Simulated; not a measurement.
Computed results, one entry a study.

## Magnetic state of GdCl3 from several starts

The structure is hexagonal, space group P6_3/m (No. 176). The conventional cell has a = 7.363 Å, b = 7.363 Å, c = 4.105 Å, α = 90.00°, β = 90.00°, γ = 120.00°. Nearest to Gd lie 9 Cl at 2.82 to 2.91 Å. Cl has 3 Gd at 2.82 to 2.91 Å nearest. Farther neighbours and most contacts between anions are not listed.

* method: PBE with U = 6 eV on Gd f; plane-wave spin-polarised DFT, collinear, PAW, self-consistent single point; PAW set soft_1 (and 2 further levels or steps)
* program: unnamed code
* settings of one run: cutoff 420 eV, 6×6×6 k-mesh, Fermi-Dirac occupations, smearing width 0.05 eV, search for lower states off, start orbitals atoms, PAW set soft 1
* cost: 3 runs, 11 min in all on 4 threads of Arm Neoverse V1, shared host (the runs of this entry)
* notes: The run is spin-polarised, with a total moment of 14.00 μB a cell. Functional: PBE with U = 6 eV on Gd f. The cell is a database entry; whether it is the phase that this substance takes at low temperature was not checked, so the results belong to this structure alone. The program’s own search for lower states was off in the run that this rests on. The 4f shell is half filled, so it carries no orbital moment to first order.
* lowest state found: ferromagnetic (initial ferro ++)
* largest site moment in that state: 6.99 μB
* net moment a cell in that state: 14 μB
* next state: antiferromagnetic, 0.783 meV a magnetic atom higher

Of the runs that finished, the ferromagnetic state from the start «ferro ++» lies lowest, with moments up to 6.99 μB, 0.78 meV a magnetic atom below the next, an antiferromagnetic state. The two lowest states lie so close that the mesh, the functional or spin–orbit coupling could swap them.

[Hosts, paths, dates, database ids (printed as entryN), source tags and the programs' standing remarks are cut or masked in the printed files.]

[Where a cell is said to come from a database of computed structures, the database is the Materials Project.]
